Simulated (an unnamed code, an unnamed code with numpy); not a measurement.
# Electron–phonon renormalisation of the gap of ZnO (zincite), part 5 of 7

How does the gap of ZnO (zincite) change when the atoms vibrate?

unnamed code; DFT PBE, scalar-relativistic, plane waves, PAW.

So far. Step 17 (Thermal line, sign 1): The run ends at a pressure of 5.60 GPa. Step 18 (Displaced supercell, sign -1): The run ends at a pressure of 5.57 GPa.

## 20. Phonons, k-mesh 9×9×6, q mesh 3×3×2

This step: DFT PBE, scalar-relativistic, plane waves, PAW (unnamed code).

System of this step: ZnO (zincite). Symmetry: P6_3mc, No. 186, hexagonal system. The conventional cell has a = 3.249 Å, b = 3.249 Å, c = 5.206 Å, α = 90.00°, β = 90.00°, γ = 120.00°. Nearest to Zn lie 4 O at 1.98 Å. O has 4 Zn at 1.98 Å nearest. Farther neighbours and most contacts between anions are not listed.

The input, input.yaml:

```yaml
crystal:
  lattice:
    - [3.2493078425, 0.0, 0.0]
    - [-1.6246539213, 2.8139831364, 0.0]
    - [0.0, 0.0, 5.205709]
  atoms:
    - { symbol: Zn, position: [0.3333333333, 0.6666666667, 0.4989844649] }
    - { symbol: Zn, position: [0.6666666667, 0.3333333333, -0.0010155351] }
    - { symbol: O, position: [0.6666666667, 0.3333333333, 0.3800255351] }
    - { symbol: O, position: [0.3333333333, 0.6666666667, 0.8800255351] }
kpoints:
  mp_grid: { grid: [9, 9, 6] }
hamiltonian:
  xc: pbe
scf:
  occupations: { method: fixed }
output:
  eigenvalues: true
phonons:
  method: dfpt
  qmesh: [3, 3, 2]
  temperatures: { t_max: 1000, t_step: 50 }
  qpath:
    path:
      - [[0.0, 0.0, 0.0], [0.5, 0.0, 0.0], [0.33333333, 0.33333333, 0.0], [0.0, 0.0, 0.0], [0.0, 0.0, 0.5], [0.5, 0.0, 0.5], [0.33333333, 0.33333333, 0.5], [0.0, 0.0, 0.5]]
      - [[0.5, 0.0, 0.5], [0.5, 0.0, 0.0]]
      - [[0.33333333, 0.33333333, 0.5], [0.33333333, 0.33333333, 0.0]]
    npoints: 10
```

Started as:

```console
dft run input.yaml --threads 4 --pin off --max-ram 16384MiB --backend cpu --events-out ev --progress --plain --runs-dir out
```

Numbers of over 12 decimals in the logs are rounded to 6 here.

The program printed:

```text
[...]
531.07      1            16.7973
        531.22      1             0.0000
--- Phonons (arbitrary-q DFPT): 6 irreducible q on the 3×3×2 mesh ---
[...]
q = [0.0000, 0.0000, -0.5000] (star 1, 4 solved perturbations in 404 linear systems a pass and spin channel, the states on 140 of 486 k-point pairs; hermiticity 4.37e-6, symmetrization 4.01e-7): 65.49 65.49 65.49 65.49 181.27 181.27 407.25 407.25 407.25 407.25 535.99 535.99
[...]
interpolated dispersion: 94 rows × 12 modes
[...]
[key lines of the parts left out:]
SCF converged after 10 iterations
Free energy (F): -7773.667202 eV
Fermi energy:    7.225002 eV
```

Wall time 2.4 min (4 threads of Intel Xeon 6975P-C (Granite Rapids), shared host); peak memory 1.5 GiB.

LO-TO term included. Phonon branches along the path, in cm⁻¹:

```csv
point,branch 1,branch 2,branch 3,branch 4,branch 9,branch 10,branch 11,branch 12
Γ,0,0,0,86,423,423,531,543
halfway,59,72,102,156,448,480,513,544
M,83,118,136,157,473,483,534,537
halfway,110,123,146,159,475,487,524,531
K,134,137,137,172,473,508,508,518
halfway,81,82,122,157,457,487,508,540
Γ,0,0,0,86,423,423,531,543
halfway,37,37,81,81,419,419,533,534
A,66,66,66,66,407,407,536,536
halfway,90,90,109,109,439,439,532,532
L,108,108,113,113,451,451,542,542
halfway,97,97,138,138,474,474,534,534
H,91,91,156,156,497,497,520,520
halfway,104,104,108,108,446,446,531,531
A,66,66,66,66,407,407,536,536
jump to L,108,108,113,113,451,451,542,542
halfway,93,108,130,136,467,467,537,542
M,83,118,136,157,473,483,534,537
jump to H,91,91,156,156,497,497,520,520
halfway,114,114,142,168,480,512,515,515
K,134,137,137,172,473,508,508,518
```

On this path the spectrum ends at 544 cm⁻¹ (between Γ and M). No branch goes imaginary on this path.

## 21. Reference at rest, 72 atoms

System of this step: ZnO (zincite). The cell holds 72 atoms: 36 Zn and 36 O. Its edges and angles: a = 9.748 Å, b = 9.748 Å, c = 10.411 Å, α = 90.0°, β = 90.0°, γ = 120.0°. It derives from ZnO, repeated 3×3×2.

The input, input.yaml:

```yaml
crystal:
  lattice:
    - [9.7479235276, 1.0e-10, 0.0]
    - [-4.8739617639, 8.441949409, 0.0]
    - [0.0, 0.0, 10.411418]
  atoms:
    - { symbol: Zn, position: [0.1111111111, 0.2222222222, 0.2494922324] }
    - { symbol: Zn, position: [0.4444444444, 0.2222222222, 0.2494922324] }
    - { symbol: Zn, position: [0.7777777778, 0.2222222222, 0.2494922324] }
    - { symbol: Zn, position: [0.1111111111, 0.5555555556, 0.2494922324] }
    - { symbol: Zn, position: [0.4444444444, 0.5555555556, 0.2494922324] }
    - { symbol: Zn, position: [0.7777777778, 0.5555555556, 0.2494922324] }
    - { symbol: Zn, position: [0.1111111111, 0.8888888889, 0.2494922324] }
    - { symbol: Zn, position: [0.4444444444, 0.8888888889, 0.2494922324] }
    - { symbol: Zn, position: [0.7777777778, 0.8888888889, 0.2494922324] }
    - { symbol: Zn, position: [0.1111111111, 0.2222222222, 0.7494922324] }
    - { symbol: Zn, position: [0.4444444444, 0.2222222222, 0.7494922324] }
    - { symbol: Zn, position: [0.7777777778, 0.2222222222, 0.7494922324] }
    - { symbol: Zn, position: [0.1111111111, 0.5555555556, 0.7494922324] }
    - { symbol: Zn, position: [0.4444444444, 0.5555555556, 0.7494922324] }
    - { symbol: Zn, position: [0.7777777778, 0.5555555556, 0.7494922324] }
    - { symbol: Zn, position: [0.1111111111, 0.8888888889, 0.7494922324] }
    - { symbol: Zn, position: [0.4444444444, 0.8888888889, 0.7494922324] }
    - { symbol: Zn, position: [0.7777777778, 0.8888888889, 0.7494922324] }
    - { symbol: Zn, position: [0.2222222222, 0.1111111111, 0.9994922324] }
    - { symbol: Zn, position: [0.5555555556, 0.1111111111, 0.9994922324] }
    - { symbol: Zn, position: [0.8888888889, 0.1111111111, 0.9994922324] }
    - { symbol: Zn, position: [0.2222222222, 0.4444444444, 0.9994922324] }
    - { symbol: Zn, position: [0.5555555556, 0.4444444444, 0.9994922324] }
    - { symbol: Zn, position: [0.8888888889, 0.4444444444, 0.9994922324] }
    - { symbol: Zn, position: [0.2222222222, 0.7777777778, 0.9994922324] }
    - { symbol: Zn, position: [0.5555555556, 0.7777777778, 0.9994922324] }
    - { symbol: Zn, position: [0.8888888889, 0.7777777778, 0.9994922324] }
    - { symbol: Zn, position: [0.2222222222, 0.1111111111, 0.4994922324] }
    - { symbol: Zn, position: [0.5555555556, 0.1111111111, 0.4994922324] }
    - { symbol: Zn, position: [0.8888888889, 0.1111111111, 0.4994922324] }
    - { symbol: Zn, position: [0.2222222222, 0.4444444444, 0.4994922324] }
    - { symbol: Zn, position: [0.5555555556, 0.4444444444, 0.4994922324] }
    - { symbol: Zn, position: [0.8888888889, 0.4444444444, 0.4994922324] }
    - { symbol: Zn, position: [0.2222222222, 0.7777777778, 0.4994922324] }
    - { symbol: Zn, position: [0.5555555556, 0.7777777778, 0.4994922324] }
    - { symbol: Zn, position: [0.8888888889, 0.7777777778, 0.4994922324] }
    - { symbol: O, position: [0.2222222222, 0.1111111111, 0.1900127676] }
    - { symbol: O, position: [0.5555555556, 0.1111111111, 0.1900127676] }
    - { symbol: O, position: [0.8888888889, 0.1111111111, 0.1900127676] }
    - { symbol: O, position: [0.2222222222, 0.4444444444, 0.1900127676] }
    - { symbol: O, position: [0.5555555556, 0.4444444444, 0.1900127676] }
    - { symbol: O, position: [0.8888888889, 0.4444444444, 0.1900127676] }
    - { symbol: O, position: [0.2222222222, 0.7777777778, 0.1900127676] }
    - { symbol: O, position: [0.5555555556, 0.7777777778, 0.1900127676] }
    - { symbol: O, position: [0.8888888889, 0.7777777778, 0.1900127676] }
    - { symbol: O, position: [0.2222222222, 0.1111111111, 0.6900127676] }
    - { symbol: O, position: [0.5555555556, 0.1111111111, 0.6900127676] }
    - { symbol: O, position: [0.8888888889, 0.1111111111, 0.6900127676] }
    - { symbol: O, position: [0.2222222222, 0.4444444444, 0.6900127676] }
    - { symbol: O, position: [0.5555555556, 0.4444444444, 0.6900127676] }
    - { symbol: O, position: [0.8888888889, 0.4444444444, 0.6900127676] }
    - { symbol: O, position: [0.2222222222, 0.7777777778, 0.6900127676] }
    - { symbol: O, position: [0.5555555556, 0.7777777778, 0.6900127676] }
    - { symbol: O, position: [0.8888888889, 0.7777777778, 0.6900127676] }
    - { symbol: O, position: [0.1111111111, 0.2222222222, 0.4400127676] }
    - { symbol: O, position: [0.4444444444, 0.2222222222, 0.4400127676] }
    - { symbol: O, position: [0.7777777778, 0.2222222222, 0.4400127676] }
    - { symbol: O, position: [0.1111111111, 0.5555555556, 0.4400127676] }
    - { symbol: O, position: [0.4444444444, 0.5555555556, 0.4400127676] }
    - { symbol: O, position: [0.7777777778, 0.5555555556, 0.4400127676] }
    - { symbol: O, position: [0.1111111111, 0.8888888889, 0.4400127676] }
    - { symbol: O, position: [0.4444444444, 0.8888888889, 0.4400127676] }
    - { symbol: O, position: [0.7777777778, 0.8888888889, 0.4400127676] }
    - { symbol: O, position: [0.1111111111, 0.2222222222, 0.9400127676] }
    - { symbol: O, position: [0.4444444444, 0.2222222222, 0.9400127676] }
    - { symbol: O, position: [0.7777777778, 0.2222222222, 0.9400127676] }
    - { symbol: O, position: [0.1111111111, 0.5555555556, 0.9400127676] }
    - { symbol: O, position: [0.4444444444, 0.5555555556, 0.9400127676] }
    - { symbol: O, position: [0.7777777778, 0.5555555556, 0.9400127676] }
    - { symbol: O, position: [0.1111111111, 0.8888888889, 0.9400127676] }
    - { symbol: O, position: [0.4444444444, 0.8888888889, 0.9400127676] }
    - { symbol: O, position: [0.7777777778, 0.8888888889, 0.9400127676] }
kpoints:
  mp_grid: { grid: [2, 2, 2] }
hamiltonian:
  xc: pbe
scf:
  occupations: { method: gaussian, width: 0.01 }
  n_extra_bands: 18
output:
  stress: true
  eigenvalues: true
  eigenstates: { kpoints: [[0.0, 0.0, 0.0], [0.0, 0.0, 0.0]] }
```

The program printed:

```text
[...]
Crystal: 72 atoms, lattice volume = 856.771 Å³
Basis set: ecut = 420 eV, 16751 PW (Γ)
Bands: 342, of which v1, the nominal top of the filled ones, is band 324 counted from 1 (323 counted from 0)
Symmetry: 216 space group operations
[...]
k-points: 4 of 8
[...]
--- Band table (eV) ---
  k-point 0: bands = [... 320 lower, 6.8350, 7.1391, 7.2270, 7.2270, 8.0295, 10.6955, 10.6955, 11.5031, ... 14 higher]
  k-point 1: bands = [... 320 lower, 7.1131, 7.1131, 7.1131, 7.1131, 9.1644, 9.1644, 11.6861, 11.6861, ... 14 higher]
  k-point 2: bands = [... 320 lower, 6.9539, 6.9539, 7.0324, 7.0324, 9.5043, 9.5043, 11.0677, 11.0677, ... 14 higher]
  k-point 3: bands = [... 320 lower, 6.8973, 6.8973, 6.8973, 6.8973, 10.0950, 10.0950, 10.0950, 10.0950, ... 14 higher]
[key lines of the parts left out:]
SCF converged after 7 iterations
Free energy (F): -139925.974225 eV
Fermi energy:    7.628304 eV
P = ⅓ Tr σ = 4.8998 GPa (48.998 kbar)
```

Elapsed: 31 s, on 4 threads; peak memory 5.6 GiB; 2 min of CPU time.

From the run's Fermi level; bands 1 to 324 are filled. Levels at the listed points:

```csv
k1,k2,k3,band 322 (eV),band 323 (eV),band 324 (eV),band 325 (eV),band 326 (eV),band 327 (eV)
0,0,0,-0.4892,-0.4013,-0.4013,0.4012,3.067,3.067
0,0,0,-0.4892,-0.4013,-0.4013,0.4012,3.067,3.067
```

The run ends at a pressure of 4.90 GPa.

## 22. The gap's renormalisation, supercell 3×3×2, supercell k mesh 2×2×2

This step: DFT PBE, scalar-relativistic, plane waves, PAW (unnamed code with numpy post-processing).

This step gave:

```yaml
gap_at_rest: 0.8025 eV
atoms: 72
zero_point_renormalisation: -55 meV
froehlich_term_left_out: -126.4 meV at 0 K: isotropic Froehlich term of the waves longer than the supercell, not in the shifts above
```

(Part 5 of 7 ends here.)

[Launcher and loader lines and one remark on files are left out of these logs.]

[Logs are printed without paths, hosts, clocks, repeated set-up lines and the standing remarks that a program may print on its own settings, such as how far it seeks lower states.]

[Hosts, paths, dates, database ids (printed as entryN), source tags and the programs' standing remarks are cut or masked in the printed files.]
